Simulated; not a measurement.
**ZrS2 (model structure): what the settings do to the optical spectrum**

Aim: to see which settings the spectrum of ZrS2 (model structure) depends on, and what each costs. The cell was made here by substitution or stacking, whether or not such a phase is known.

Main program and level: unnamed code; DFT, PBE, plane-wave PAW, default files, scalar-relativistic, independent-particle optical response without local fields.

Most raw output is cut from this account.

**1. Set-up**

The cell holds 3 atoms: 1 Zr and 2 S. Cell: a = 3.536 Å, b = 3.536 Å, c = 29.703 Å, α = 90.0°, β = 90.0°, γ = 120.0°. All Ti replaced by Zr in a single layer of TiS2. Vacuum lies along c. The height across the vacuum is the one that the program set for its solve, not the one typed.

**2. Relaxation**

The structure was built or cut out here, so it is relaxed before any spectrum is computed.

This step: DFT, PBE, plane-wave PAW, default files, scalar-relativistic, relaxation.

input.yaml

```yaml
crystal:
  lattice:
    - [3.53649189, 0.0, 0.0]
    - [-1.76824595, 3.06269182, 0.0]
    - [0.0, 0.0, 18.8475]
  atoms:
    - { symbol: Zr, position: [0.0, 0.0, 0.5] }
    - { symbol: S, position: [0.33333333, 0.66666667, 0.42170327] }
    - { symbol: S, position: [0.66666667, 0.33333333, 0.57829673] }
  periodic: [true, true, false]
kpoints:
  mp_grid: { grid: [9, 9, 1] }
scf:
  occupations: { method: fermi_dirac, width: 0.05 }
hamiltonian:
  xc: pbe
  pseudopotentials: { kind: paw }
output:
  forces: true
  stress: true
relax:
  f_tol: 0.02
  max_steps: 50
  cell: {}
```

The run is started by

```sh
$ dft run input.yaml --threads 4 --pin off --max-ram 8192MiB --backend cpu --events-out ev --progress --plain --runs-dir out
```

Elapsed: 3.7 s, on 4 threads of Intel Xeon 6975P-C (Granite Rapids), shared host; peak memory 0.64 GiB; 12 s of CPU time.

With the open boundary the program solves in a cell lengthened to 29.7 Å along the normal; volumes below are of that cell.

Relaxation path:

| step | energy less that of the first step (eV) | largest force component (eV/Å) | volume (Å³) |
| --- | --- | --- | --- |
| 1 | 0.0000 | 0.5146 | 321.72 |
| 2 | -0.1348 | 0.1668 | 349.31 |
| 3 | -0.1358 | 0.1086 | 351.16 |
| 4 | -0.1373 | 0.0010 | 349.48 |
| 5* | -0.1382 | 0.0016 | 349.48 |

Relaxation steps marked * repeat the geometry before them on a plane-wave basis chosen anew for their cell, so energy and pressure can jump there.

Forces are held to the 12 operations that the run works with; a distortion that breaks them can't arise in this run.

| cell as run | before | after | change |
| --- | --- | --- | --- |
| a (Å) | 3.536 | 3.686 | +4.2 % |
| b (Å) | 3.536 | 3.686 | +4.2 % |

The atoms that moved most (Å, along periodic axes as changes of fractional coordinates times the final cell, across vacuum about the mean position):

| atom | dx | dy | dz | length |
| --- | --- | --- | --- | --- |
| S3 | 0.000 | 0.000 | -0.028 | 0.028 |
| S2 | 0.000 | 0.000 | 0.028 | 0.028 |

The relaxed structure:

```cif
data_structure
_symmetry_space_group_name_H-M 'P 1'
_symmetry_Int_Tables_number 1
_cell_length_a 3.6859
_cell_length_b 3.6859
_cell_length_c 29.7028
_cell_angle_alpha 90.000
_cell_angle_beta 90.000
_cell_angle_gamma 120.000
_cell_volume 349.48
loop_
_atom_site_label
_atom_site_type_symbol
_atom_site_fract_x
_atom_site_fract_y
_atom_site_fract_z
_atom_site_occupancy
Zr1 Zr 0.00000 0.00000 0.31727 1
S2 S 0.33333 0.66667 0.26852 1
S3 S 0.66667 0.33333 0.36601 1
```

The relaxation ends with a largest force component of 0.0016 eV/Å.

**3. Spectrum**

With the density converged, the vertical transitions are summed over the zone.

This step: DFT, PBE, plane-wave PAW, default files, scalar-relativistic, independent-particle optical response without local fields.

input.yaml

```yaml
crystal:
  lattice:
    - [3.6859212723, 3.0e-09, 0.0]
    - [-1.8429606388, 3.1921014567, 0.0]
    - [0.0, 0.0, 17.9]
  atoms:
    - { symbol: Zr, position: [0.0, 0.0, 0.5] }
    - { symbol: S, position: [0.3333333333, 0.6666666667, 0.4191141552] }
    - { symbol: S, position: [0.6666666667, 0.3333333333, 0.5808858448] }
kpoints:
  mp_grid: { grid: [8, 8, 1] }
scf:
  occupations: { method: fixed }
hamiltonian:
  xc: pbe
  pseudopotentials: { kind: paw }
output:
  optics:
    e_range: [0, 10]
    de: 0.05
    sigma: 0.05
    nscf_kmesh: { grid: [15, 15, 1] }
    bands: { spectra_wanted_up_to: 10 }
```

Elapsed: 7 s, on 4 threads; peak memory 0.84 GiB.

Read-outs, printed or worked out from the files:

```
static polarisability along x                         : 4.936 Å
onset (0.5 % absorbance, or the direct gap if higher) : 1.691 eV
strongest absorbance peak                             : 2.368 eV
peak absorbance                                       : 20.07 %
least direct gap on the mesh                          : 1.691 eV
bands summed                                          : 33
spectra valid up to                                   : 13.68 eV
program's estimate of the k-sum error in Im epsilon   : 0.1 %
electrons in the f-sum                                : 18.47
```

The absorbance of the free sheet, E ∥ x or y has structure finer than the step of the table below, so its rows give means over 0.25 eV, whole bins alone (the curve runs from 0 to 10 eV). Peaks (eV: height): 2.350: 19.9, 4.150: 10.3, 5.050: 16.2, 5.700: 18.4, 6.250: 16.2, 7.550: 8.69, 9.050: 13.7.

Table of absorbance of the free sheet, E ∥ x or y by photon energy; means over each step:

photon energy (eV), absorbance of the free sheet, E ∥ x or y (%) and a bar:
```
     1.25        0.0 
     1.50        0.0 
     1.75        2.7 #####
     2.00        5.5 #########
     2.25       15.1 ##########################
     2.50       13.3 #######################
     2.75        7.3 #############
     3.00        4.7 ########
     3.25        3.2 #####
     3.50        2.5 ####
     3.75        3.2 #####
     4.00        6.3 ###########
     4.25        8.2 ##############
     4.50        8.1 ##############
     4.75        8.4 ##############
     5.00       15.0 ##########################
     5.25       15.1 ##########################
     5.50       17.6 ##############################
     5.75       16.3 ############################
     6.00       14.5 #########################
     6.25       15.5 ##########################
     6.50       12.7 ######################
     6.75        8.2 ##############
     7.00        7.2 ############
     7.25        5.7 ##########
     7.50        7.3 ############
     7.75        5.8 ##########
     8.00        5.3 #########
     8.25        7.4 #############
     8.50        6.2 ###########
     8.75        7.8 #############
     9.00       11.7 ####################
     9.25        8.6 ###############
     9.50        9.0 ###############
     9.75        8.3 ##############
```

**4. Functional LDA**

The cell stays as it is, so only the potential changes with the functional.

This step: DFT, LDA, plane-wave PAW, default files, scalar-relativistic, independent-particle optical response without local fields.

Edit input.yaml of step 3 so:

```diff
@@ -14,3 +14,3 @@
 hamiltonian:
-  xc: pbe
+  xc: lda
   pseudopotentials: { kind: paw }
```

It took 11 s on 4 threads; peak memory 0.82 GiB.

Read-outs, printed or worked out from the files:

* static polarisability along x: 5.351 Å
* onset (0.5 % absorbance, or the direct gap if higher): 1.575 eV
* strongest absorbance peak: 2.271 eV
* peak absorbance: 20.30 %
* least direct gap on the mesh: 1.575 eV
* spectra valid up to: 13.62 eV
* electrons in the f-sum: 18.49

The absorbance of the free sheet has structure finer than the step of the table below, so its rows give means over 0.25 eV, whole bins alone (the curve runs from 0 to 10 eV). Peaks (eV: height): base run 2.350: 19.9, 4.150: 10.3, 5.050: 16.2, 5.700: 18.4, 6.250: 16.2, 7.550: 8.69, 9.050: 13.7; functional LDA 2.250: 20.0, 4.000: 10.7, 5.600: 18.7, 6.200: 16.3, 7.500: 9.23, 9.050: 13.9.

The runs together. Table of absorbance of the free sheet by photon energy; means over each step:

| photon energy (eV) | base run (%) | functional LDA (%) |
| --- | --- | --- |
| 1.25 | 0 | 0 |
| 1.50 | 0.0253 | 0.774 |
| 1.75 | 2.72 | 3.95 |
| 2.00 | 5.47 | 9.00 |
| 2.25 | 15.1 | 17.3 |
| 2.50 | 13.3 | 10.1 |
| 2.75 | 7.33 | 6.20 |
| 3.00 | 4.67 | 4.02 |
| 3.25 | 3.18 | 2.85 |
| 3.50 | 2.50 | 2.61 |
| 3.75 | 3.16 | 3.83 |
| 4.00 | 6.30 | 8.40 |
| 4.25 | 8.24 | 7.73 |
| 4.50 | 8.14 | 8.01 |
| 4.75 | 8.40 | 10.4 |
| 5.00 | 15.0 | 14.6 |
| 5.25 | 15.1 | 15.3 |
| 5.50 | 17.6 | 17.9 |
| 5.75 | 16.3 | 15.3 |
| 6.00 | 14.5 | 15.0 |
| 6.25 | 15.5 | 15.2 |
| 6.50 | 12.7 | 11.9 |
| 6.75 | 8.24 | 7.94 |
| 7.00 | 7.21 | 7.14 |
| 7.25 | 5.73 | 5.87 |
| 7.50 | 7.26 | 7.85 |
| 7.75 | 5.81 | 5.69 |
| 8.00 | 5.25 | 7.03 |
| 8.25 | 7.37 | 7.42 |
| 8.50 | 6.18 | 6.10 |
| 8.75 | 7.81 | 9.16 |
| 9.00 | 11.7 | 11.6 |
| 9.25 | 8.65 | 9.01 |
| 9.50 | 9.01 | 8.60 |
| 9.75 | 8.27 | 8.33 |

The static polarisability goes from 4.94 to 5.35 Å, the least direct gap goes from 1.69 to 1.58 eV, the onset goes from 1.69 to 1.58 eV and the strongest peak goes from 2.37 to 2.27 eV, at 1.6 times the base run's time.

**5. What came out**

```yaml
static_polarisability_along_x: 4.94 Å
onset_0p5_absorbance_or_the_direct_gap_if_higher: 1.69 eV
strongest_absorbance_peak: 2.37 eV
peak_absorbance: 20.1 %
```

**Reading.** The static polarisability moves in “functional LDA” (+8 %). In the base run the highest peak of the absorbance is 20.1 % of normally incident light, at 2.37 eV (E ∥ x, up to 10 eV). Excitons and phonon-assisted transitions are missing, and so are local fields; PBE gaps are as a rule too small, which pulls the onset down and the polarisability up. In the base run ε includes the program's bounded estimate of what the bands above those summed add. In the base run the cell is 17.9 Å high, and the in-plane polarisability is (ε − 1) times that height over 4π; a run in another cell uses its own height.

[Logs are printed without paths, hosts, clocks, repeated set-up lines and the standing remarks that a program may print on its own settings, such as how far it seeks lower states.]

[Hosts, paths, dates, database ids (printed as entryN), source tags and the programs' standing remarks are cut or masked in the printed files.]
